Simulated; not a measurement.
# The vacancy V_C in SiC (F-43m) at charge 0, part 2 of 2

How does the lattice of SiC (F-43m) respond to V_C at charge 0, and which states lie at the filling edge? The model is a cell of 96 host atoms with 1 C taken out.

Plane-wave PAW DFT, r2SCAN; relaxation and single points of a defect supercell.

So far: Set-up; Relaxation, r2SCAN.

**3. Single point**

Level of this step: plane-wave PAW DFT, r2SCAN; single point of a neutral defect supercell on the structure relaxed with r2SCAN; PAW set soft_1.

Defect states can disperse in a cell of this size, so the energy is taken again at a 2×2×2 shifted mesh, on the relaxed structure. This run also reports how far each state near the gap is spread, and the spin density at the nuclei.

The sampling is now a 2×2×2 shifted mesh.

Input file q0_M2.point/input.yaml:

```yaml
crystal:
  checkpoint: "../q0_M2.relax.run"
  host: checkpoint
basis:
  ecutwfc: 500
  xc_grid: 2
hamiltonian:
  xc: r2scan
  pseudopotentials: { kind: paw, paw: { folder: soft_1 } }
kpoints:
  mp_grid: { grid: [2, 2, 2], shift: [0.5, 0.5, 0.5] }
magnetization:
  spin_polarized: true
  initial_magnetization: 2
  spin_locking: { lock_magnetization: hard }
scf:
  occupations: { method: fermi_dirac, width: 0.01 }
  max_iter: 100
output:
  forces: true
  eigenvalues: true
  charged_corrections:
    epsilon: 7.06
    static_epsilon: 10.43
    defect_position: [0.416667, 0.5625, 0.5625]
  eigenstates: { localisation: true }
  populations: true
  efg: {}
  band_densities: [{ bands: [v1, v1] }, { bands: [c1, c1] }]
  write_density: true
  write_potential: true
  volumetric_format: npy
  elf: true
checkpoint:
  read: "../q0_M2.relax.run"
  write: "../q0_M2.point.run"
  compress: false
  write_wavefunctions: false
  write_every: 100000
```

Launch:

```sh
dft run input.yaml --threads 4 --pin off --max-ram 15073MiB --backend cpu --events-out ev --progress --plain --runs-dir out
```

Numbers of over 12 decimals in the logs are rounded to 6 here.

Output:

```text
[...]
crystal.checkpoint: the structure is that of <dir>, a `relax` run, at its step 14: its result, under r2scan at a charge of 0 e; 95 atoms read, 0 with a starting moment; crystal.structure_sha256 for this input is
[...]
Crystal: 95 atoms, lattice volume = 992.252 Å³
Basis set: ecut = 500 eV, 25191 PW (Γ), exchange–correlation on 144×180×180 points (8 copies of the dense FFT grid, shifted against one another)
Bands: 286, of which v1, the nominal top of the filled ones, is band 190 counted from 1 (189 counted from 0)
Symmetry: 1 space group operations
[...]
k-points: 4 of 8 (time reversal used)
[...]
Stability of the state it starts from, as read at its close in the collinear treatment: not read, because the mixer in use, unlike msr1, does not test its closes by its own steps (another_mixer); its run was given moments
Starting moments: Σ|m| = 2 μB on 95 of 95 sites; this step starts from the density that it was given
[...]
SCF iter  11: F=-42527.110770 eV  HF=-42527.110770 eV  |F-HF|=2.44e-9  |Δ(HF+E_count)|=   1.95e-8  Δρ=5.73e-7 (↑5.73e-7 ↓5.54e-7)  dr2=7.54e-9  dr2_τ=3.93e-11  dr2_m=3.37e-10  M=2.000 μB ∫|m|=2.162 μB  ethr=1.27e-11  ⟨swp⟩=8.1  Hψ=11695  notcnv=0
SCF 1 converged in 11 iterations: F = -42527.110770 eV  dr2 = 7.54e-9
[...]
this state was not tested for a lower state beside it, because the mixer in use, unlike msr1, does not test its closes by its own steps (another_mixer; see scf.mixing.algorithm and scf.lower_state_search)
SCF converged after 11 iterations
Magnetization: 2.0000 μB (191.0000 up, 189.0000 down)
Absolute magnetization: 2.1673 μB (∫|ρ↑−ρ↓|, with the PAW one-centre terms)
[...]
Per-site moments (μB) at R_I (Å): [(0.000111106, 0.777600), (3.969440791264527e-5, 0.778028), (9.30418817315913e-5, 0.777811), [... 92 left out ...]
Free energy (F): -42527.110770 eV
[...]
Internal energy: -42527.110770 eV  (E = F + TS)
E sigma→0 (E₀):  -42527.110770 eV
Fermi energy:    11.152628 (↑ 11.152643, ↓ 10.280075) eV
[...]
--- Forces (eV/Å), atoms counted from 1 ---
  atom   1  Si     0.06229237    -0.00964320    -0.00928348
  atom   2  C     -0.04928340     0.00173230    -0.00023599
  [... 27 atoms left out ...]
  atom  30  C     -0.05693773    -0.00063027    -0.04399992
  [... 17 atoms left out ...]
  atom  48  C      0.00887634     0.04861268    -0.00866343
  [... 3 atoms left out ...]
  atom  52  C      0.05029991    -0.00228020    -0.03869907
  atom  53  Si    -0.03378840     0.11190330    -0.09155345
  atom  54  Si    -0.00836358    -0.13687981    -0.17019829
  atom  55  C     -0.04398074     0.04204273     0.07824379
  [... 3 atoms left out ...]
  atom  59  C      0.01493303    -0.01737869     0.00682632
  atom  60  Si    -0.01690102     0.04338153     0.10566182
  [... 16 atoms left out ...]
  atom  77  C      0.01543164     0.02046323     0.02154696
  [... 6 atoms left out ...]
  atom  84  Si    -0.10717634    -0.17687812     0.10002584
  [... 11 atoms left out ...]
  max |Σ_I F_I| component: 1.97e-2 eV/Å
--- PAW observables at the nuclei: V_zz in 10²¹ V/m², potentials from the cell's mean, atoms counted from 1 ---
  [... 58 lines on atoms farther from the defect left out ...]
  atom  30  C  V_zz =    +0.600435   η = 0.2975   by run symmetry: allowed
            electrostatic potential = -418.358945 V   contact ρ = 865.630388 e/Å³   contact ρ_s (e/Å³): all electrons +0.176330, valence +0.195851
  [... 34 lines on atoms farther from the defect left out ...]
  atom  48  C  V_zz =    +1.117897   η = 0.1114   by run symmetry: allowed
[...]
atom  52  C  V_zz =    +0.560964   η = 0.2712   by run symmetry: allowed
[...]
atom  53  Si V_zz =    +1.656883   η = 0.3073   by run symmetry: allowed
[...]
atom  54  Si V_zz =    +3.654433   η = 0.4443   by run symmetry: allowed
[...]
atom  55  C  V_zz =    +0.539355   η = 0.3197   by run symmetry: allowed
[...]
atom  59  C  V_zz =    +1.126557   η = 0.0905   by run symmetry: allowed
[...]
atom  60  Si V_zz =    +3.814705   η = 0.4114   by run symmetry: allowed
[...]
atom  77  C  V_zz =    +0.617204   η = 0.2705   by run symmetry: allowed
[...]
atom  84  Si V_zz =    +1.708150   η = 0.4000   by run symmetry: allowed
[...]
--- Band table (eV; the first three rows and the last of 8) ---
[...]
[... further k-points left out ...]
--- Löwdin populations: 95 sites ---
  site symbol       q [e]    m [muB]
     0     Si      2.9494     0.0006
     1      C      4.9706     0.0003
  [... 27 atoms left out ...]
    29      C      4.9535     0.0378
  [... 17 atoms left out ...]
    47      C      4.9317     0.0077
  [... 3 atoms left out ...]
    51      C      4.9477     0.0226
    52     Si      3.2959     0.4695
    53     Si      3.2270     0.1968
    54      C      4.9547     0.0400
  [... 3 atoms left out ...]
    58      C      4.9323     0.0107
    59     Si      3.2236     0.1687
  [... 16 atoms left out ...]
    76      C      4.9460     0.0177
  [... 6 atoms left out ...]
    83     Si      3.2932     0.4538
  [... 11 atoms left out ...]
  spilling = 0.010235 (of n_electrons = 380.000000)
--- Band densities, each state counted as filled ---
  window                                       electrons  max residual (eV)  cut levels
  bands: [v1, v1]                    1.000000 + 1.000000             4.3e-4           0
  bands: [c1, c1]                    1.000000 + 1.000000             4.3e-4           0
```

Wall time 5.7 min (4 threads of Arm Neoverse V2, shared host); peak memory 7.3 GiB.

Under r2SCAN at a 2×2×2 shifted mesh the largest force component on this structure is 0.18 eV/Å, so it isn't at rest in these settings.

States next to the filling edge at the first k-point, on the run's own zero (eigenstates.tsv). The participation number counts the atoms that a state is spread over, of 95; bands count from 0.

```tsv
spin	band	energy (eV)	occupation	participation	largest share on	share
down	183	8.681	1.00	61.8	C32	0.04
down	184	8.730	1.00	62.5	C65	0.03
down	185	8.759	1.00	63.2	C48	0.03
down	186	8.900	1.00	63.6	C89	0.03
down	187	9.083	1.00	64.6	C34	0.03
down	188	9.168	1.00	58.3	C8	0.03
down	189	11.445	0.00	82.0	Si60	0.03
down	190	11.777	0.00	23.6	Si84	0.12
down	191	12.023	0.00	13.9	Si53	0.19
down	192	12.154	0.00	12.2	Si60	0.18
down	193	12.393	0.00	89.6	Si54	0.02
up	185	8.741	1.00	62.8	C48	0.03
up	186	8.882	1.00	63.5	C89	0.03
up	187	9.060	1.00	62.0	C34	0.03
up	188	9.155	1.00	57.3	C67	0.03
up	189	10.691	1.00	15.3	Si54	0.13
up	190	10.913	1.00	10.9	Si53	0.20
up	191	11.471	0.00	86.6	Si84	0.03
up	192	11.874	0.00	11.6	Si60	0.18
up	193	12.348	0.00	90.8	Si53	0.02
up	194	12.473	0.00	89.3	Si84	0.02
up	195	12.993	0.00	90.0	Si84	0.02
```

Under r2SCAN at the first k-point of a 2×2×2 shifted mesh, the highest filled state is spin up, spread over 11 of 95 atoms, and the lowest empty one, 0.53 eV above it, is spin down, spread over 82 of 95 atoms.

Löwdin populations of the atoms near the centre, and their excess over far atoms of the same element, which can also hold differences between inequivalent host sites (the log counts sites from 0):

```tsv
atom	distance from the centre (Å)	electrons	excess
Si60	1.80	3.224	0.275
Si54	1.82	3.227	0.278
Si84	1.91	3.293	0.344
Si53	1.92	3.296	0.347
C59	3.00	4.932	-0.038
C48	3.00	4.932	-0.038
C30	3.07	4.954	-0.017
C77	3.07	4.946	-0.024
```

The largest moments in the atoms' spheres: Si53 0.10, Si84 0.10, Si54 0.05, C85 0.04, Si60 0.04, C22 0.04 μB.

Contact couplings A = (2/3) μ0 ge μB gN μN ρs / (2S h), for each element's most abundant magnetic isotope:

```tsv
atom	isotope	distance from the centre (Å)	contact spin density (e/Å³)	A (MHz)
Si53	29Si	1.92	3.43	-225.8
Si84	29Si	1.91	3.37	-221.6
Si54	29Si	1.82	1.48	-97.3
Si60	29Si	1.80	1.20	-79.0
Si21	29Si	4.75	0.381	-25.1
C85	13C	3.10	0.288	24.0
C22	13C	3.10	0.277	23.1
C61	13C	3.10	0.237	19.7
C24	13C	3.10	0.226	18.8
C55	13C	3.08	0.199	16.5
```

Spin density in the bc plane at fractional x = 0.417, through the centre, with atoms of C within 0.45 Å of it.

Values in e/Å³, 13 rows by 16 columns, each cell a mean:
```
0.00 0.00 0.00 0.00 0.00 0.00 0.00 0.00 0.01 0.00 0.00 0.00 0.00 0.00 0.00 0.00
0.00 0.00 0.00 0.00 0.00 0.00 0.00 0.00 0.01 0.01 0.00 0.00 0.00 0.00 0.00 0.00
0.00 0.00 0.00 0.00 0.00 0.00 0.00 0.00 0.02 0.02 0.00 0.00 0.00 0.00 0.00 0.00
0.00 0.00 0.00 0.00 0.00 0.00 0.00 0.00 0.00 0.01 0.00 0.00 0.00 0.00 0.00 0.00
0.00 0.00 0.00 0.00 0.00 0.00 0.01 0.01 0.00 0.03 0.02 0.00 0.00 0.00 0.00 0.00
0.01 0.01 0.00 0.02 0.02 0.03 0.01 0.07 0.03 0.00 0.05 0.01 0.03 0.02 0.01 0.00
0.00 0.00 0.00 0.01 0.01 0.00 0.01 0.05 0.11 0.02 0.01 0.03 0.01 0.01 0.00 0.01
0.00 0.00 0.00 0.00 0.00 0.00 0.00 0.00 0.01 0.01 0.00 0.00 0.00 0.00 0.00 0.00
0.00 0.00 0.00 0.00 0.00 0.00 0.00 0.00 0.01 0.02 0.00 0.00 0.00 0.00 0.00 0.00
0.00 0.00 0.00 0.00 0.00 0.00 0.00 0.00 0.02 0.01 0.00 0.00 0.00 0.00 0.00 0.00
0.00 0.00 0.00 0.00 0.00 0.00 0.00 0.00 0.00 0.01 0.00 0.00 0.00 0.00 0.00 0.00
0.00 0.00 0.00 0.00 0.00 0.00 0.00 0.00 0.01 0.00 0.00 0.00 0.00 0.00 0.00 0.00
0.00 0.00 0.00 0.00 0.00 0.00 0.00 0.00 0.00 0.00 0.00 0.00 0.00 0.00 0.00 0.00
```
Columns run along b (12.3 Å), rows up along c (12.3 Å). Atoms in or near the plane, at fractional coordinates: C at (0.06, 0.06), C at (0.06, 0.31), C at (0.06, 0.56), C at (0.06, 0.81), C at (0.31, 0.06), C at (0.31, 0.31), C at (0.31, 0.56), C at (0.32, 0.81), C at (0.56, 0.06), C at (0.56, 0.31), C at (0.56, 0.81), C at (0.81, 0.06), C at (0.81, 0.32), C at (0.81, 0.56) and more.

Electrostatic potential energy in the bc plane at fractional x = 0.417, through the centre, with atoms of C within 0.45 Å of it. With pseudopotentials it is smooth inside the atoms' cores, unlike the true potential.

Ten even steps from '0' (-44 eV) to '9' (13 eV), each cell a mean:
```
47899975357999874358999864468999853
67899998667999997668999987678999987
87899999988999999878999999878999999
62269999962379999832489999721589999
72016888861017998850038888830058888
77547865577436876676458755676468755
47899974357899975458999864468999853
67899998667999998667999997678999987
87899999877899999989999999878999999
52269999841379999999999999721489999
72016888851028888999999877830058888
77547865576457865689999744676468755
47899974357999864468999864478999853
67899998667999997678999998789999987
87899999888899999878999999878999999
52269999841379999831489999611599999
72016888861027888840048888730168888
77547865577547864676458754676578755
47899974357999864358999864468999853
67999998667999997668999987678999987
87899999988899999878999999878999999
52269999842379999832489999722589999
72016888861027888840038888830058888
77547875577447865676458755676468755
```
Columns run along b (12.3 Å; values clipped at the 3rd and 97th percentile), rows up along c (12.3 Å). Atoms in or near the plane, at fractional coordinates: C at (0.06, 0.06), C at (0.06, 0.31), C at (0.06, 0.56), C at (0.06, 0.81), C at (0.31, 0.06), C at (0.31, 0.31), C at (0.31, 0.56), C at (0.32, 0.81), C at (0.56, 0.06), C at (0.56, 0.31), C at (0.56, 0.81), C at (0.81, 0.06), C at (0.81, 0.32), C at (0.81, 0.56) and more.

Valence density in the bc plane at fractional x = 0.417, through the centre, with atoms of C within 0.45 Å of it. It is the smooth field of the valence electrons, not physical close to the nuclei.

Values in e/Å³, 13 rows by 16 columns, each cell a mean:
```
0.4 0.3 0.3 0.3 0.4 0.3 0.3 0.3 0.4 0.3 0.3 0.3 0.4 0.3 0.3 0.3
1.0 0.6 0.1 0.3 0.9 0.6 0.1 0.3 1.0 0.6 0.1 0.3 1.0 0.6 0.1 0.3
1.2 1.5 0.6 0.4 1.1 1.5 0.6 0.3 1.2 1.5 0.7 0.4 1.2 1.5 0.6 0.4
0.4 0.5 0.4 0.3 0.4 0.6 0.5 0.3 0.4 0.5 0.4 0.3 0.4 0.5 0.4 0.3
0.8 0.4 0.1 0.4 0.8 0.4 0.1 0.2 0.2 0.2 0.1 0.3 0.8 0.4 0.1 0.3
1.3 1.4 0.5 0.4 1.4 1.4 0.5 0.2 0.2 0.2 0.3 0.4 1.3 1.4 0.5 0.4
0.6 0.8 0.6 0.3 0.6 0.8 0.6 0.3 0.3 0.2 0.2 0.3 0.5 0.8 0.6 0.3
0.6 0.3 0.1 0.3 0.6 0.3 0.1 0.3 0.6 0.2 0.1 0.4 0.6 0.3 0.1 0.3
1.3 1.2 0.3 0.4 1.3 1.1 0.3 0.4 1.3 1.1 0.3 0.4 1.4 1.1 0.3 0.4
0.8 1.1 0.7 0.4 0.8 1.1 0.7 0.4 0.8 1.1 0.7 0.4 0.8 1.0 0.6 0.3
0.5 0.2 0.2 0.3 0.4 0.3 0.2 0.3 0.5 0.2 0.2 0.3 0.5 0.2 0.2 0.3
1.2 0.9 0.2 0.3 1.2 0.9 0.2 0.3 1.2 0.9 0.2 0.4 1.2 0.9 0.2 0.3
1.0 1.4 0.7 0.4 1.0 1.4 0.7 0.4 1.0 1.4 0.7 0.4 1.0 1.4 0.7 0.4
```
Columns run along b (12.3 Å), rows up along c (12.3 Å). Atoms in or near the plane, at fractional coordinates: C at (0.06, 0.06), C at (0.06, 0.31), C at (0.06, 0.56), C at (0.06, 0.81), C at (0.31, 0.06), C at (0.31, 0.31), C at (0.31, 0.56), C at (0.32, 0.81), C at (0.56, 0.06), C at (0.56, 0.31), C at (0.56, 0.81), C at (0.81, 0.06), C at (0.81, 0.32), C at (0.81, 0.56) and more.

From the caveats of place-levels on the r2SCAN run of this state at a 2×2×2 shifted mesh, each cut to its opening words:

- charge 0 (2 μB): flagged: stability check not made

**4. Outcome**

```yaml
charge: 0
total_moment: 2.00 μB, locked in the input
energy_over_the_lowest_state_of_this_charge_uncorrected: 0.12 eV
energy_gained_in_the_first_finished_relaxation_of_this_state_as_set_up: 3.27 eV, from the randomly displaced start
largest_displacement_from_the_ideal_sites: 0.13 Å
atoms_nearest_to_the_centre: Si 1.80, Si 1.82, Si 1.91, Si 1.92, C 3.00, C 3.00 Å
highest_filled_state_at_the_first_k_point: spin up, spread over 11 of 95 atoms
lowest_empty_state_at_the_first_k_point: 0.53 eV above it, spin down, spread over 82 of 95 atoms
```

In words: At charge 0 the cell relaxes by 3.27 eV from its start (a figure that depends in part on that start) in its first finished relaxation; after the last one (r2SCAN) atoms stand up to 0.13 Å from the ideal sites; at the first k-point the highest filled state is spread over 11 of 95 atoms and the lowest empty one lies 0.53 eV above it. place-levels (r2SCAN) holds charge 0 at 0 μB (lowest) and 2 μB (0.12 eV over the lowest), and puts (+1/0) at 1.59 eV and (0/−1) at 1.96 eV (with band filling) (no change of the lowest state) above the valence top, with a gap of 1.70 eV. Another run of this charge, with another spin or start, lies 0.12 eV lower under r2SCAN at a 2×2×2 shifted mesh, a margin that sampling or further relaxation can turn. The energy fell by 3.270 eV from the randomly displaced start; against the sites as typed, Si60 ends farthest off, by 0.13 Å, once the mean shift is taken out. Keep in mind: r2SCAN makes the gap too small and tends to spread out bound carriers; force components of up to 0.18 eV/Å remain in a run at the final settings.

[Logs are printed without paths, hosts, clocks, repeated set-up lines and the standing remarks that a program may print on its own settings, such as how far it seeks lower states.]

[Hosts, paths, dates, database ids (printed as entryN), source tags and the programs' standing remarks are cut or masked in the printed files.]

[A defect's name tells the site on which it was built; relaxed atoms can leave that site.]

[For some hosts the program warned that the k-mesh of the response run may be too coarse for force constants and the static dielectric constant; such warnings are not shown here.]
